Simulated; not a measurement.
# Screened on-site repulsion U and Hund's J of the Ni d shell in NiO

Many-body models of rock-salt NiO need two energies for the Ni d shell: the repulsion $U$ between two electrons in the same orbital, and Hund's exchange $J$, which favours parallel spins. Both start from bare Coulomb integrals and are weakened by the other electrons of the crystal. The first attempt below treats the two alike. That is an error for one of them, and it is corrected further on.

## From the screened integral to one wavenumber integral

In the constrained random-phase approximation (RPA),

$$U=\langle\phi\phi|\varepsilon_r^{-1}v|\phi\phi\rangle ,$$

where $v$ is the bare Coulomb interaction. The dielectric function $\varepsilon_r$ leaves out transitions inside the target d bands, because the many-body model treats those itself. Only the static $\varepsilon_r$ is used.

Let $f(\mathbf q)$ be the Fourier transform of the orbital density $|\phi|^2$, with $f(0)=1$. The first approximation takes the medium as homogeneous and isotropic, so that $\varepsilon_r^{-1}$ depends on $q$ alone. With $v(q)=4\pi(e^2/4\pi\varepsilon_0)/q^2$,

$$U=\int\frac{d^3q}{(2\pi)^3}\,|f|^2\,\frac{4\pi}{q^2}\,\frac{e^2}{4\pi\varepsilon_0}\,\varepsilon_r^{-1}(q)
=\frac{2}{\pi}\,\frac{e^2}{4\pi\varepsilon_0}\int_0^\infty |f|^2\,\varepsilon_r^{-1}(q)\,dq ,$$

since the factor $4\pi q^2$ from the angles cancels the $1/q^2$.

The second approximation is a Gaussian density, $|f|^2=e^{-\sigma^2q^2}$. Without screening the integral is $\sqrt\pi/(2\sigma)$, hence

$$V_0=\frac{e^2/4\pi\varepsilon_0}{\sqrt\pi\,\sigma}.$$

The third and crudest approximation replaces $\varepsilon_r^{-1}(q)$ by its long-wave value, which gives $U^{(0)}=V_0\,\varepsilon_r^{-1}(0)$.

## Data and simple division

The bare integrals and the long-wave screening come from a constrained-RPA calculation on a non-magnetic LDA ground state. Its starting structure was taken from the Crystallography Open Database.

| quantity | symbol | value | unit | origin |
| --- | --- | --- | --- | --- |
| volume of the cell | $V$ | 18.15 | Å³ | from the cell |
| valence electrons in the cell: 1 Ni × 10 + 1 O × 6 | $N$ | 16 | – | counted from the periodic table |
| bare on-site repulsion, mean over the orbitals of the metal shell | $V_0$ | 22.61 | eV | computed [1] |
| bare Hund exchange | $J_0$ | 0.755 | eV | computed [1] |
| long-wave limit of the constrained inverse dielectric function | $\varepsilon_r^{-1}(0)$ | 0.246 | – | computed [1] |

[1] Computed: unnamed code, constrained RPA on LDA, plane waves, PAW.

Constants: $\hbar^2/2m_0$ = 3.81 eV Å²; $e^2/4\pi\varepsilon_0$ = 14.4 eV Å; $a_B$ = 0.52918 Å.

The long-wave dielectric constant is

$$\varepsilon_r(0)=\frac{1}{0.246}=4.07 ,$$

and simple division gives

$$U^{(0)}=22.61\ \text{eV}\times0.246=5.56\ \text{eV}.$$

Hund's exchange is an integral over the same interaction, so the same factor is applied:

$$J=0.755\ \text{eV}\times0.246=0.19\ \text{eV}.$$

## The alarm, and the fault

This $J$ is a quarter of the bare value. Spectra of d ions in solids say otherwise: the splittings between their spin multiplets stay close to those of the free ions.

The fault lies in the density that enters $J$. For two real orbitals it is the overlap $\phi_1\phi_2$, and its form factor $g$ satisfies

$$g(0)=\int\phi_1\phi_2\,d^3r=0$$

because the orbitals are orthogonal. A density without net charge has no long-range monopole field to screen. The long-wave constant describes screening at $q=0$, exactly where $J$ has no weight. The mend needs $\varepsilon_r^{-1}$ at finite $q$, and so does a better estimate of $U$.

## A wavenumber-dependent model

The model joins three limits:

$$\varepsilon(q)=1+\left[\frac{1}{\varepsilon_r(0)-1}+\frac{q^2}{q_{TF}^2}+\left(\frac{\hbar^2q^2/2m_0}{\hbar\omega_p}\right)^2\right]^{-1}.$$

The first term alone gives the long-wave constant, and the second gives Thomas-Fermi screening. The third holds at short waves, where each electron responds as if free, with excitation energy $\hbar^2q^2/2m_0$.

The valence-electron density is

$$n=\frac NV=\frac{16}{18.15\ \text{Å}^3}=0.8815\ \text{Å}^{-3}.$$

The plasma energy follows from $(\hbar\omega_p)^2=8\pi n\,(e^2/4\pi\varepsilon_0)(\hbar^2/2m_0)$:

$$\hbar\omega_p=\sqrt{22.15\times14.4\times3.81}\ \text{eV}=34.86\ \text{eV}.$$

The Thomas-Fermi wavenumber is

$$q_{TF}=\sqrt{\frac{4(3\pi^2n)^{1/3}}{\pi a_B}}=\sqrt{\frac{4\times26.10^{1/3}}{1.662}}\ \text{Å}^{-1}=2.672\ \text{Å}^{-1}.$$

The width parameter follows from the bare repulsion:

$$\sigma=\frac{14.4\ \text{eV Å}}{\sqrt\pi\times22.61\ \text{eV}}=0.3593\ \text{Å}.$$

## U from the model

The integral is done by the midpoint rule. The range from 0 to 7 Å⁻¹ is cut into intervals of 0.5 Å⁻¹, and both factors are evaluated at the centres.

form factor and single-pole inverse dielectric function at the centres of intervals of 0.5 1/Å (from the two formulas):

| q (1/Å) | exp(−σ²q²) | 1/ε(q) | product |
| --- | --- | --- | --- |
| 0.25 | 0.992 | 0.251 | 0.249 |
| 0.75 | 0.930 | 0.290 | 0.270 |
| 1.25 | 0.817 | 0.365 | 0.298 |
| 1.75 | 0.673 | 0.464 | 0.312 |
| 2.25 | 0.520 | 0.573 | 0.298 |
| 2.75 | 0.377 | 0.674 | 0.254 |
| 3.25 | 0.256 | 0.758 | 0.194 |
| 3.75 | 0.163 | 0.823 | 0.134 |
| 4.25 | 0.0971 | 0.871 | 0.0846 |
| 4.75 | 0.0543 | 0.905 | 0.0492 |
| 5.25 | 0.0285 | 0.930 | 0.0265 |
| 5.75 | 0.0140 | 0.947 | 0.0133 |
| 6.25 | 0.00646 | 0.960 | 0.00620 |
| 6.75 | 0.00279 | 0.969 | 0.00270 |

The last column adds up to 2.19, so

$$U^{(1)}=\frac{2\times14.4}{\pi}\times2.19\times0.5\ \text{eV}=10.0\ \text{eV}.$$

This must exceed $U^{(0)}$, because $\varepsilon^{-1}(q)$ rises from its long-wave value towards one.

## J mended

An overlap density whose lowest multipole is of order $l$ has $g\propto q^l$ at small $q$. With the same Gaussian cut-off, $|g|^2\propto q^{2l}e^{-\sigma^2q^2}$. Setting the derivative to zero, $2l/q=2\sigma^2q$, puts the peak at $q=\sqrt l/\sigma$. The scale is the value for $l=1$:

$$q_J=\frac1\sigma=\frac{1}{0.3593\ \text{Å}}=2.78\ \text{Å}^{-1}.$$

Products of two different d orbitals on one site contain only $l=2$ and $l=4$, with peaks at $\sqrt2\,q_J$ and $2q_J$. The estimate takes the upper one. The first two terms of the bracket are

$$\frac{1}{4.07-1}+\left(\frac{2\times2.78}{2.672}\right)^2=4.656 ,$$

and the third is

$$\left(\frac{3.81\times(2\times2.78)^2}{34.86}\right)^2=\left(\frac{117.8}{34.86}\right)^2=3.379^2=11.42 .$$

Their sum is 16.08, and

$$J^{(1)}=\frac{0.755\ \text{eV}}{1+1/16.08}=0.71\ \text{eV}.$$

| step | symbol | value | unit |
| --- | --- | --- | --- |
| valence-electron density | $n$ | 0.8815 | 1/Å³ |
| free-electron plasma energy | $\hbar\omega_p$ | 34.86 | eV |
| width parameter of the orbital | $\sigma$ | 0.3593 | Å |
| long-wave dielectric constant | $\varepsilon_r(0)$ | 4.07 | – |
| simple division | $U^{(0)}$ | 5.56 | eV |
| Thomas-Fermi wavenumber | $q_{TF}$ | 2.672 | 1/Å |
| sum of the products | $\sum$ | 2.19 | – |
| homogeneous model | $U^{(1)}$ | 10.0 | eV |
| wavenumber at which q²exp(−σ²q²) peaks | $q_J$ | 2.78 | 1/Å |
| J screened by the model at twice that wavenumber | $J^{(1)}$ | 0.71 | eV |

## Against the full constrained RPA

The reference is the $U$ and $J$ of the same constrained-RPA calculation that gave $V_0$, $J_0$ and $\varepsilon_r^{-1}(0)$. The comparison therefore tests the model of screening, together with the assumed shape of the orbital densities, and not these inputs.

| quantity | estimate | reference | unit | estimate less reference |
| --- | --- | --- | --- | --- |
| simple division, against the constrained-RPA U | 5.56 | 6.09 (a) | eV | −0.53 (−8.7 %) |
| homogeneous model, against the same | 10.0 | 6.09 (a) | eV | +3.91 (+64 %) |
| J, against the constrained-RPA J | 0.71 | 0.62 (a) | eV | +0.0900 (+14.5 %) |

(a) Full calculation, as in [1].

The full calculation reduces the repulsion to 27 % of its bare value, but Hund's exchange only to 82 %.

Simple division comes close to $U$ because two errors nearly cancel. It ignores the fading of screening with $q$, which in the homogeneous model raises $U$ from 5.56 to 10.0 eV. It also ignores that the orbital sits where the electron density and the local polarisability are far above the cell's mean. The homogeneous model corrects the first error and keeps the second, and so ends 3.91 eV too high. That local screening accounts for this excess is argued here, not shown.

For $J$, the choice of wavenumber matters. At the $l=2$ peak, $\sqrt2\,q_J$, the second term of the bracket halves and the third falls to a quarter. The bracket drops from about 16 to about 5, and $J$ falls by about a tenth, which is most of the miss. Stronger local screening acts in the same direction. Doubling $n$ in the model lowers $J$ by only about 0.03 eV, but the density at the orbital may exceed the mean by more than a factor of two. The comparison does not separate the two causes.

## What limits the accuracy

For $U$ by simple division, the limiting input is $\varepsilon_r^{-1}(0)$, to which the result is proportional. An error of 10 %, taken as an example, shifts $U^{(0)}$ by about 0.6 eV. One possible source of error is that a magnetic insulator is computed here without its magnetism. The reference would be affected too, so the comparison cannot reveal such an error. $J^{(1)}$ hardly notices, because the long-wave term is only about 0.3 of a bracket of 16.

All these values belong to one choice of d orbitals and energy window. They are also static: above the plasmon energy the other electrons can no longer follow, and $U$ rises towards $V_0$.

Cost of the run (SCF and constrained RPA, LDA, NiO, 2 atoms, k-mesh 8×8×8, cutoff 420 eV, screening k-mesh 8×8×8): 3.6 min of wall time on 4 threads of Arm Neoverse V1, shared host.
